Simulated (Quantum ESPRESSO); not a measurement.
# GeRh: parallel and opposed starts, part 2 of 2

Aim: find out which collinear order of GeRh costs least.

Quantum ESPRESSO 7.5; PBE; plane waves with GBRV 1.5 PBE potentials, no spin-orbit coupling.

So far: The structure; Run 1, typed as ferro ++++; Run 2, typed as antiferro ++−−.

## 4. Start 3: ferri +++−

Input file pw.in:

```
&CONTROL
  calculation = 'scf'
  prefix = 'pwscf'
  outdir = './tmp'
  pseudo_dir = './pseudo'
  disk_io = 'nowf'
/
&SYSTEM
  ibrav = 0
  celldm(1) = 8
  nat = 8
  ntyp = 3
  ecutwfc = 40
  ecutrho = 280
  nbnd = 73
  occupations = 'smearing'
  smearing = 'fd'
  degauss = 0.00367493
  nspin = 2
  starting_magnetization(1) = 0
  starting_magnetization(2) = 0.0667
  starting_magnetization(3) = -0.0667
/
&ELECTRONS
  conv_thr = 1.6d-08
  electron_maxstep = 150
  mixing_beta = 0.3
/
ATOMIC_SPECIES
Ge     72.6300 ge_pbe_v1.4.uspp.F.UPF
Rh1   102.9055 rh_pbe_v1.4.uspp.F.UPF
Rh2   102.9055 rh_pbe_v1.4.uspp.F.UPF
CELL_PARAMETERS alat
   1.1594388724772    0.0000000000000    0.0000000000000
   0.0000000000000    1.1594388724772    0.0000000000000
   0.0000000000000    0.0000000000000    1.1594388724772
ATOMIC_POSITIONS crystal
Ge      0.1662818700    0.3337181300    0.6662818700
Ge      0.3337181300    0.6662818700    0.1662818700
Ge      0.6662818700    0.1662818700    0.3337181300
Ge      0.8337181300    0.8337181300    0.8337181300
Rh1     0.8822094400    0.6177905600    0.3822094400
Rh1     0.6177905600    0.3822094400    0.8822094400
Rh1     0.3822094400    0.8822094400    0.6177905600
Rh2     0.1177905600    0.1177905600    0.1177905600
K_POINTS automatic
6 6 6 0 0 0
```

On the command line:

```console
$ OMP_NUM_THREADS=1 mpirun -n 4 pw.x -nk 4 -in pw.in > pw.out
```

What it wrote:

```text
     [... lines left out ...]
Program PWSCF v.7.5 starts
     [... lines left out ...]
     number of atoms/cell      =            8
     [... lines left out ...]
     number of electrons       =       116.00
     number of Kohn-Sham states=           73
     kinetic-energy cutoff     =      40.0000  Ry
     charge density cutoff     =     280.0000  Ry
     scf convergence threshold =      1.6E-08
     [... lines left out ...]
      3 Sym. Ops. (no inversion) found
     [... lines left out ...]
     number of k points=    40  Fermi-Dirac smearing, width (Ry)=  0.0037
     [... lines left out ...]
     iteration # 12     ecut=    40.00 Ry     beta= 0.30
     [... lines left out ...]
     Magnetic moment per site  (integrated on atomic sphere of radius R)
     atom   1 (R=0.235)  charge= 11.7285  magn=  0.0000
     atom   2 (R=0.235)  charge= 11.7285  magn=  0.0000
     atom   3 (R=0.235)  charge= 11.7285  magn=  0.0000
     atom   4 (R=0.235)  charge= 11.7285  magn=  0.0000
     atom   5 (R=0.235)  charge= 12.4565  magn=  0.0000
     atom   6 (R=0.235)  charge= 12.4565  magn=  0.0000
     atom   7 (R=0.235)  charge= 12.4565  magn=  0.0000
     atom   8 (R=0.235)  charge= 12.4565  magn= -0.0002
     [... lines left out ...]
     the Fermi energy is    17.2533 ev
!    total energy              =   -1539.70016707 Ry
     estimated scf accuracy    <          9.3E-09 Ry
     smearing contrib. (-TS)   =      -0.00079500 Ry
     [... lines left out ...]
     total magnetization       =    -0.00 Bohr mag/cell
     absolute magnetization    =     0.00 Bohr mag/cell
     convergence has been achieved in  12 iterations
```

It took 1.8 min on 4 MPI ranks of Intel Xeon Platinum 8375C at 2.90GHz (Ice Lake), shared host; peak memory 1 GiB; 7.1 min of CPU time.

Spin moment in the atom's sphere by atom:

| atom | spin moment in the atom's sphere (μB) |
| --- | --- |
| Ge1 | 0.0000 |
| Ge2 | 0.0000 |
| Ge3 | 0.0000 |
| Ge4 | 0.0000 |
| Rh5 | 0.0000 |
| Rh6 | 0.0000 |
| Rh7 | 0.0000 |
| Rh8 | -0.0002 |

This step gave:

| Property | Result |
| --- | --- |
| smearing term TS | 0.01082 eV |
| magnetization | 0 μB |
| absolute magnetization | 0 μB |
| final state | non-magnetic |

## 5. Run 4 (no spin polarisation)

Input file pw.in:

```
&CONTROL
  calculation = 'scf'
  prefix = 'pwscf'
  outdir = './tmp'
  pseudo_dir = './pseudo'
  disk_io = 'nowf'
/
&SYSTEM
  ibrav = 0
  celldm(1) = 8
  nat = 8
  ntyp = 2
  ecutwfc = 40
  ecutrho = 280
  nbnd = 72
  occupations = 'smearing'
  smearing = 'fd'
  degauss = 0.00367493
/
&ELECTRONS
  conv_thr = 1.6d-08
  electron_maxstep = 150
  mixing_beta = 0.3
/
ATOMIC_SPECIES
Ge     72.6300 ge_pbe_v1.4.uspp.F.UPF
Rh    102.9055 rh_pbe_v1.4.uspp.F.UPF
CELL_PARAMETERS alat
   1.1594388724772    0.0000000000000    0.0000000000000
   0.0000000000000    1.1594388724772    0.0000000000000
   0.0000000000000    0.0000000000000    1.1594388724772
ATOMIC_POSITIONS crystal
Ge      0.1662818700    0.3337181300    0.6662818700
Ge      0.3337181300    0.6662818700    0.1662818700
Ge      0.6662818700    0.1662818700    0.3337181300
Ge      0.8337181300    0.8337181300    0.8337181300
Rh      0.8822094400    0.6177905600    0.3822094400
Rh      0.6177905600    0.3822094400    0.8822094400
Rh      0.3822094400    0.8822094400    0.6177905600
Rh      0.1177905600    0.1177905600    0.1177905600
K_POINTS automatic
6 6 6 0 0 0
```

What it wrote:

```text
     [... lines left out ...]
Program PWSCF v.7.5 starts
     [... lines left out ...]
     number of atoms/cell      =            8
     [... lines left out ...]
     number of electrons       =       116.00
     number of Kohn-Sham states=           72
     kinetic-energy cutoff     =      40.0000  Ry
     charge density cutoff     =     280.0000  Ry
     scf convergence threshold =      1.6E-08
     [... lines left out ...]
     12 Sym. Ops. (no inversion) found ( 9 have fractional translation)
     [... lines left out ...]
     number of k points=    24  Fermi-Dirac smearing, width (Ry)=  0.0037
     [... lines left out ...]
     iteration # 10     ecut=    40.00 Ry     beta= 0.30
     [... lines left out ...]
     the Fermi energy is    17.2535 ev
!    total energy              =   -1539.70018631 Ry
     estimated scf accuracy    <       0.00000001 Ry
     smearing contrib. (-TS)   =      -0.00079496 Ry
     [... lines left out ...]
     convergence has been achieved in  10 iterations
```

Elapsed: 28 s, on 4 MPI ranks; peak memory 0.71 GiB.

This step gave:

| Item | Value |
| --- | --- |
| smearing term TS | 0.01082 eV |
| final state | non-magnetic (no spin polarisation) |

## 6. Energies of the orders

An order is kept where moments of 0.15 μB or more survive with the typed signs; meshes match where a doubled cell samples the same k points as the first cell.

Orders:

| start | final state | typed order kept | energy over the lowest (meV a seeded atom) | largest site moment (μB) | net moment (μB a cell of the first run) | mesh matched | CPU time (s) |
| --- | --- | --- | --- | --- | --- | --- | --- |
| ferro ++++ | non-magnetic | no | 0.06542 | 0 | 0 | yes | 241 |
| antiferro ++-- | non-magnetic | no | 0.06545 | 0 | 0 | yes | 769.2 |
| ferri +++- | non-magnetic | no | 0.06544 | 0 | 0 | yes | 428.6 |
| no spin polarisation | non-magnetic | - | 0 | 0 | 0 | yes | 111.6 |

## 7. Summary of results

- lowest state found: non-magnetic (from ferro ++++, antiferro ++--, ferri +++- and no spin polarisation)
- largest site moment: 0 μB

**Reading.** The lowest state carries no moment, and no start kept one. This is the lowest of 4 collinear or spinless starts, no proof of the ground state.

[Logs and program files are shortened in this print: banners, set-up blocks, solver, clock and traceback lines can be left out without a mark of their own.]

[Logs are printed without paths, hosts, clocks, repeated set-up lines and the standing remarks that a program may print on its own settings, such as how far it seeks lower states.]

[Hosts, paths, dates, database ids (printed as entryN), source tags and the programs' standing remarks are cut or masked in the printed files.]

[Where a cell is said to come from a database of computed structures, the database is the Materials Project.]
